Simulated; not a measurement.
# Charge state −1 of Na_Mg in MgO (Fm-3m), part 2 of 2

One charge state (−1) of a substitutional impurity in MgO (Fm-3m), run in a cell of 54 host atoms with 1 Mg taken out and 1 Na put in.

Plane-wave PAW DFT, r2SCAN; relaxation and single points of a defect supercell at fixed charge in a uniform background.

So far: Set-up; Relaxation, r2SCAN.

## (3) Levels and charges at this geometry

Level of this step: plane-wave PAW DFT, r2SCAN; single point of a charged defect supercell on the structure relaxed with r2SCAN; PAW set soft_1.

Defect states can disperse in a cell of this size, so the energy is taken again at a 2×2×2 shifted mesh, on the relaxed structure. This run also reports how far each state near the gap is spread.

The sampling is now a 2×2×2 shifted mesh.

qm1.point/input.yaml reads:

```yaml
crystal:
  checkpoint: "../qm1.relax.run"
  host: checkpoint
total_charge: -1
basis:
  ecutwfc: 500
  xc_grid: 2
hamiltonian:
  xc: r2scan
  pseudopotentials: { kind: paw, paw: { folder: soft_1 } }
kpoints:
  mp_grid: { grid: [2, 2, 2], shift: [0.5, 0.5, 0.5] }
scf:
  occupations: { method: fermi_dirac, width: 0.01 }
  max_iter: 100
output:
  forces: true
  eigenvalues: true
  charged_corrections:
    epsilon: 3.24
    static_epsilon: 10.37
    defect_position: [0.666667, 0.666667, 0.333333]
  eigenstates: { localisation: true }
  populations: true
  band_densities: [{ bands: [v1, v1] }, { bands: [c1, c1] }]
  write_density: true
  write_potential: true
  volumetric_format: npy
checkpoint:
  read: "../qm1.relax.run"
  write: "../qm1.point.run"
  compress: false
  write_wavefunctions: false
  write_every: 100000
```

On the command line:

```
dft run input.yaml --threads 4 --pin off --max-ram 7536MiB --backend cpu --events-out ev --progress --plain --runs-dir out
```

Numbers of over 12 decimals in the logs are rounded to 6 here.

Output:

```text
[...]
Warning: the atoms were moved onto the symmetric positions of the space group found under crystal.symmetry.tolerance 1.0e-5 (fractional; [...]
Warning: checkpoint.read: the run can stay near the saved state's solution: 52 site(s) moved relative to the saved geometry (max |Δs| = 7.460e-6 fractional); [...]
crystal.checkpoint: the structure is that of <dir>, a `relax` run, at its step 5: its result, under r2scan at a charge of -1 e; 54 atoms read, 0 with a starting moment; crystal.structure_sha256 for this input is
[...]
Crystal: 54 atoms, lattice volume = 502.776 Å³
Basis set: ecut = 500 eV, 12675 PW (Γ), exchange–correlation on 144×144×144 points (8 copies of the dense FFT grid, shifted against one another)
Bands: 270, of which v1, the nominal top of the filled ones, is band 216 counted from 1 (215 counted from 0)
Symmetry: 1 space group operations
k-points: 4 of 8 (time reversal used)
[...]
SCF iter   6: F=-67004.408355 eV  HF=-67004.408355 eV  |F-HF|=2.52e-8  |Δ(HF+E_count)|=   6.67e-8  Δρ=4.22e-6  dr2=4.92e-8  dr2_τ=8.19e-9  ethr=2.31e-11  ⟨swp⟩=10.2  Hψ=6758  notcnv=0
SCF 1 converged in 6 iterations: F = -67004.408355 eV  dr2 = 4.92e-8
[...]
SCF converged after 6 iterations
Free energy (F): -67004.408355 eV
[...]
Internal energy: -67004.408355 eV  (E = F + TS)
E sigma→0 (E₀):  -67004.408355 eV
Fermi energy:    10.710102 eV
[...]
--- Forces (eV/Å), atoms counted from 1 ---
  atom   1  Mg    -0.00050010    -0.00016576     0.00413997
  atom   2  O     -0.00325602    -0.00303198     0.00052005
  [... 10 atoms left out ...]
  atom  13  Mg     0.00169703     0.00048306    -0.00179577
  [... 14 atoms left out ...]
  atom  28  O      0.00561621     0.00564020     0.01943494
  [... 3 atoms left out ...]
  atom  32  O      0.00561595     0.02049420     0.00557473
  [... 1 atom left out ...]
  atom  34  O     -0.01965031    -0.00556999    -0.00563129
  [... 2 atoms left out ...]
  atom  37  Mg     0.00016359     0.00182483    -0.00179766
  [... 6 atoms left out ...]
  atom  44  O      0.02003793     0.00563948     0.00557661
  [... 1 atom left out ...]
  atom  46  O     -0.00559315    -0.01935162    -0.00563243
  [... 2 atoms left out ...]
  atom  49  Mg    -0.00156393    -0.00143696    -0.00285110
  atom  50  O     -0.00559173    -0.00556776    -0.02034325
  atom  51  Na     0.00041253     0.00121282    -0.00096515
  [... 3 atoms left out ...]
  max |Σ_I F_I| component: 2.51e-2 eV/Å
--- Charged-cell corrections in eV (Makov–Payne, q = -1.000 e, ε = 3.240 of the electrons, 10.370 with the ions) ---
[...]
E_corr1          = +0.807157  (monopole, q²α_M/2εL)
  F Makov-Payne    = n/a  (the rows are of the electrons' constant alone; dft place-levels tells what screens the charge)
[...]
--- Band table (eV) ---
[...]
[... further k-points left out ...]
--- Löwdin populations: 54 sites ---
  site symbol       q [e]
     0     Mg      8.4393
     1      O      7.4304
  [... 10 atoms left out ...]
    12     Mg      8.4350
  [... 14 atoms left out ...]
    27      O      7.4284
  [... 3 atoms left out ...]
    31      O      7.4284
  [... 1 atom left out ...]
    33      O      7.4284
  [... 2 atoms left out ...]
    36     Mg      8.4350
  [... 6 atoms left out ...]
    43      O      7.4284
  [... 1 atom left out ...]
    45      O      7.4284
  [... 2 atoms left out ...]
    48     Mg      8.4350
    49      O      7.4284
    50     Na      8.3165
  [... 3 atoms left out ...]
  spilling = 0.008600 (of n_electrons = 432.000000)
--- Band densities, each state counted as filled ---
  window                                       electrons  max residual (eV)  cut levels
  bands: [v1, v1]                               2.000000             2.1e-9           1
  bands: [c1, c1]                               2.000000             2.2e-4           0
```

The job ended after 46 s (4 threads of Intel Xeon Platinum 8375C at 2.90GHz (Ice Lake), shared host; peak memory 3.4 GiB).

In the SCF lines HF is the Harris–Foulkes energy and dr2 the Hartree energy of the density residual, in eV; the loop may stop once dr2 is under the threshold and the program's other checks hold. Hψ counts applications of the Hamiltonian.

Under r2SCAN at a 2×2×2 shifted mesh the largest force component on this structure is 0.02 eV/Å.

States next to the filling edge at the first k-point, on the run's own zero (eigenstates.tsv). The participation number counts the atoms that a state is spread over, of 54; bands count from 0.

```csv
spin,band,energy (eV),occupation,participation,largest share on,share
both,210,7.188,2.00,23.5,O34,0.07
both,211,7.270,2.00,19.2,O28,0.08
both,212,7.396,2.00,13.1,O32,0.15
both,213,7.396,2.00,13.1,O34,0.15
both,214,7.633,2.00,23.6,O32,0.08
both,215,7.633,2.00,23.6,O34,0.08
both,216,13.780,0.00,53.5,O6,0.02
both,217,15.704,0.00,52.9,O8,0.02
both,218,16.374,0.00,48.9,O6,0.04
both,219,16.451,0.00,48.5,O8,0.03
both,220,16.451,0.00,48.5,O20,0.03
```

Under r2SCAN at the first k-point of a 2×2×2 shifted mesh, the highest filled state is spread over 24 of 54 atoms, and the lowest empty one, 6.15 eV above it, is spread over 53 of 54 atoms.

Löwdin populations of the atoms near the centre, and their excess over far atoms of the same element, which can also hold differences between inequivalent host sites (the log counts sites from 0):

```csv
atom,distance from the centre (Å),electrons,excess
Na51,0.00,8.316,-
O32,2.20,7.428,-0.002
O50,2.21,7.428,-0.002
O44,2.21,7.428,-0.002
O34,2.21,7.428,-0.002
O28,2.21,7.428,-0.002
O46,2.21,7.428,-0.002
Mg37,2.95,8.435,-0.004
```

Smooth density of the highest filled band in the ac plane at fractional y = 0.667, through the centre, with atoms of Mg and Na within 0.45 Å of it.

Values in units of 1e-3 Å⁻³, 13 rows by 16 columns, each cell a mean:
```
0.0 0.2 0.3 0.3 0.1 0.1 0.0 0.1 0.3 0.3 0.2 0.1 0.1 0.2 0.2 0.1
0.2 0.3 0.2 0.3 0.3 0.1 0.2 0.1 0.3 0.4 0.1 0.2 0.2 0.2 0.5 0.3
0.1 0.3 0.2 0.2 0.3 0.2 0.4 0.4 0.2 0.2 0.1 0.2 0.4 0.2 0.2 0.2
0.1 0.1 0.3 0.3 0.1 0.1 0.1 0.3 0.2 0.1 0.1 0.2 0.3 0.3 0.1 0.0
0.1 0.1 0.2 0.2 0.1 0.3 0.2 0.4 0.8 0.5 0.3 0.2 0.1 0.2 0.2 0.1
0.1 0.1 0.2 0.5 0.3 0.2 0.3 0.5 1.6 1.8 0.4 0.3 0.3 0.4 0.7 0.3
0.1 0.3 0.1 0.2 0.2 0.3 1.3 1.2 0.9 1.3 0.6 1.1 1.7 0.5 0.3 0.2
0.1 0.4 0.3 0.2 0.1 0.2 1.0 1.7 1.1 0.5 0.9 0.7 2.0 1.4 0.4 0.1
0.3 0.1 0.1 0.1 0.1 0.4 0.2 0.4 0.6 0.5 3.6 2.2 0.4 0.6 0.3 0.2
0.1 0.1 0.2 0.4 0.3 0.1 0.1 0.6 1.9 1.7 0.5 1.0 0.5 1.4 1.7 0.7
0.2 0.3 0.2 0.2 0.4 0.1 0.3 0.3 0.9 1.9 0.7 0.8 1.2 0.9 1.5 1.1
0.1 0.4 0.4 0.1 0.1 0.1 0.5 0.7 0.3 0.4 0.3 0.8 2.0 1.2 0.4 0.3
0.2 0.2 0.2 0.1 0.0 0.1 0.1 0.2 0.1 0.1 0.3 0.3 0.7 0.7 0.3 0.2
```
Columns run along a (8.9 Å), rows up along c (8.9 Å). Atoms in or near the plane, at fractional coordinates: Mg at (0.00, 0.00), Mg at (0.00, 0.33), Mg at (0.00, 0.67), Mg at (0.33, 0.00), Mg at (0.34, 0.33), Mg at (0.34, 0.66), Mg at (0.67, 0.00), Na at (0.67, 0.33), Mg at (0.67, 0.66).

Smooth density of the lowest empty band in the ac plane at fractional y = 0.667, through the centre, with atoms of Mg and Na within 0.45 Å of it.

Values in units of 1e-3 Å⁻³, 13 rows by 16 columns, each cell a mean:
```
2.9 3.4 4.5 4.1 3.7 3.3 2.7 4.2 3.9 3.9 3.1 2.6 3.4 3.7 3.6 3.0
4.3 4.8 5.1 4.2 4.0 4.3 4.1 4.6 4.1 3.8 4.4 4.3 4.5 4.1 3.4 3.8
4.3 4.0 4.5 5.2 4.5 4.2 3.6 3.6 4.4 4.4 4.4 4.3 3.8 4.4 4.5 4.1
3.3 4.1 4.2 4.5 2.9 3.0 3.3 3.5 3.9 2.9 2.9 3.4 4.0 4.1 3.8 2.8
3.8 3.1 4.2 4.0 3.0 3.7 2.6 3.8 3.8 3.3 3.3 2.8 3.4 3.9 3.8 3.1
3.6 4.0 4.4 3.4 3.5 3.4 3.3 4.0 3.3 3.2 3.3 3.1 3.9 3.7 3.2 3.7
4.1 4.0 4.4 4.3 3.8 3.9 3.7 3.4 2.9 2.3 2.5 3.1 3.6 4.1 3.8 3.8
3.4 4.0 4.0 4.5 2.9 2.9 3.5 2.9 2.2 0.9 1.2 1.4 2.5 3.6 3.6 2.6
3.5 3.5 4.5 4.5 2.9 3.9 2.7 3.5 2.5 1.0 4.6 2.7 1.5 3.0 3.3 3.0
2.7 3.4 4.5 3.9 3.9 3.0 2.7 3.8 3.2 2.1 1.2 1.1 1.2 2.4 3.2 3.3
3.9 3.9 4.4 4.2 4.0 4.0 3.7 4.0 4.0 3.4 2.9 2.3 2.4 3.1 3.4 3.8
3.6 3.4 3.7 4.5 3.8 3.7 3.6 3.2 4.0 3.6 3.2 3.4 3.1 3.7 3.9 3.2
3.3 3.5 4.0 4.2 2.7 4.0 3.1 3.9 3.9 2.8 3.4 2.9 3.7 3.9 3.4 3.0
```
Columns run along a (8.9 Å), rows up along c (8.9 Å). Atoms in or near the plane, at fractional coordinates: Mg at (0.00, 0.00), Mg at (0.00, 0.33), Mg at (0.00, 0.67), Mg at (0.33, 0.00), Mg at (0.34, 0.33), Mg at (0.34, 0.66), Mg at (0.67, 0.00), Na at (0.67, 0.33), Mg at (0.67, 0.66).

Valence density in the ac plane at fractional y = 0.667, through the centre, with atoms of Mg and Na within 0.45 Å of it. It is the smooth field of the valence electrons, not physical close to the nuclei.

Ten steps, logarithmic in the rise over the least value, from '0' (0 e/Å³) to '9' (25 e/Å³), each cell a mean:
```
9730000588400003786100026
4410000135300000244000001
0000000000000000000000000
0000000000000000000000000
0000000000000000000000000
1000001210000002200000022
6200003774000016751000157
9710003898200017995000059
9730000589500003896100016
4420000145300000354100001
0000000000000000000000000
0000000000000000000000000
0000000000000000000000000
1000001220000013210000022
6200003774000026751000157
9610003898300017985000059
9730000588500003786100027
4410000035300000354100001
0000000000000000001000000
0000000000000000000000000
0000000000000000000000000
1000001220000002210000023
6200003774000016861000158
9610003898200007995000059
```
Columns run along a (8.9 Å), rows up along c (8.9 Å). Atoms in or near the plane, at fractional coordinates: Mg at (0.00, 0.00), Mg at (0.00, 0.33), Mg at (0.00, 0.67), Mg at (0.33, 0.00), Mg at (0.34, 0.33), Mg at (0.34, 0.66), Mg at (0.67, 0.00), Na at (0.67, 0.33), Mg at (0.67, 0.66).

From the caveats of place-levels on the r2SCAN run of this state at a 2×2×2 shifted mesh, each cut to its opening words:

- charge −1: it parts from the run at its places by a charge that spreads by about 2.5 Å along one vector (1.3 Å or more is wide), by its potential at epsilon 3.24, taken [...]
- charge −1: its alignment with the host at atomic sites is doubtful: the cell is too small to show whether the defect's potential has decayed: take a larger one

## (4) Outcome

```json
{
  "charge": "−1",
  "total moment": "none, the run has no spin polarisation",
  "energy gained in the first finished relaxation of this state as set up": "1.51 eV, from the randomly displaced start",
  "largest displacement from the ideal sites": "0.10 Å",
  "neighbours of Na51": "O 2.21, O 2.21, O 2.21, O 2.21, O 2.21, O 2.21 Å",
  "move of Na51 off its site": "0.00 Å",
  "highest filled state at the first k-point": "spread over 24 of 54 atoms",
  "lowest empty state at the first k-point": "6.15 eV above it, spread over 53 of 54 atoms"
}
```

At charge −1 the cell relaxes by 1.51 eV from its start (a figure that depends in part on that start) in its first finished relaxation; after the last one (r2SCAN) atoms stand up to 0.10 Å from the ideal sites; at the first k-point the highest filled state is spread over 24 of 54 atoms and the lowest empty one lies 6.15 eV above it. place-levels (r2SCAN) holds charge −1 at 0 μB, and puts (0/−1) at 0.20 eV above the valence top, with a gap of 5.68 eV. The energy fell by 1.510 eV from the randomly displaced start; against the sites as typed, O44 ends farthest off, by 0.10 Å, once the mean shift is taken out. Against a neutral run at the same places, place-levels reads the difference in charge as wide (2.50 Å where it is widest against the cell, wide from 1.26 Å); the carrier so read can be that of either run. Limits: the images are only 8.9 Å apart; r2SCAN makes the gap too small and tends to spread out bound carriers.

[Logs are printed without paths, hosts, clocks, repeated set-up lines and the standing remarks that a program may print on its own settings, such as how far it seeks lower states.]

[Hosts, paths, dates, database ids (printed as entryN), source tags and the programs' standing remarks are cut or masked in the printed files.]

[A defect's name tells the site on which it was built; relaxed atoms can leave that site.]

[For some hosts the program warned that the k-mesh of the response run may be too coarse for force constants and the static dielectric constant; such warnings are not shown here.]
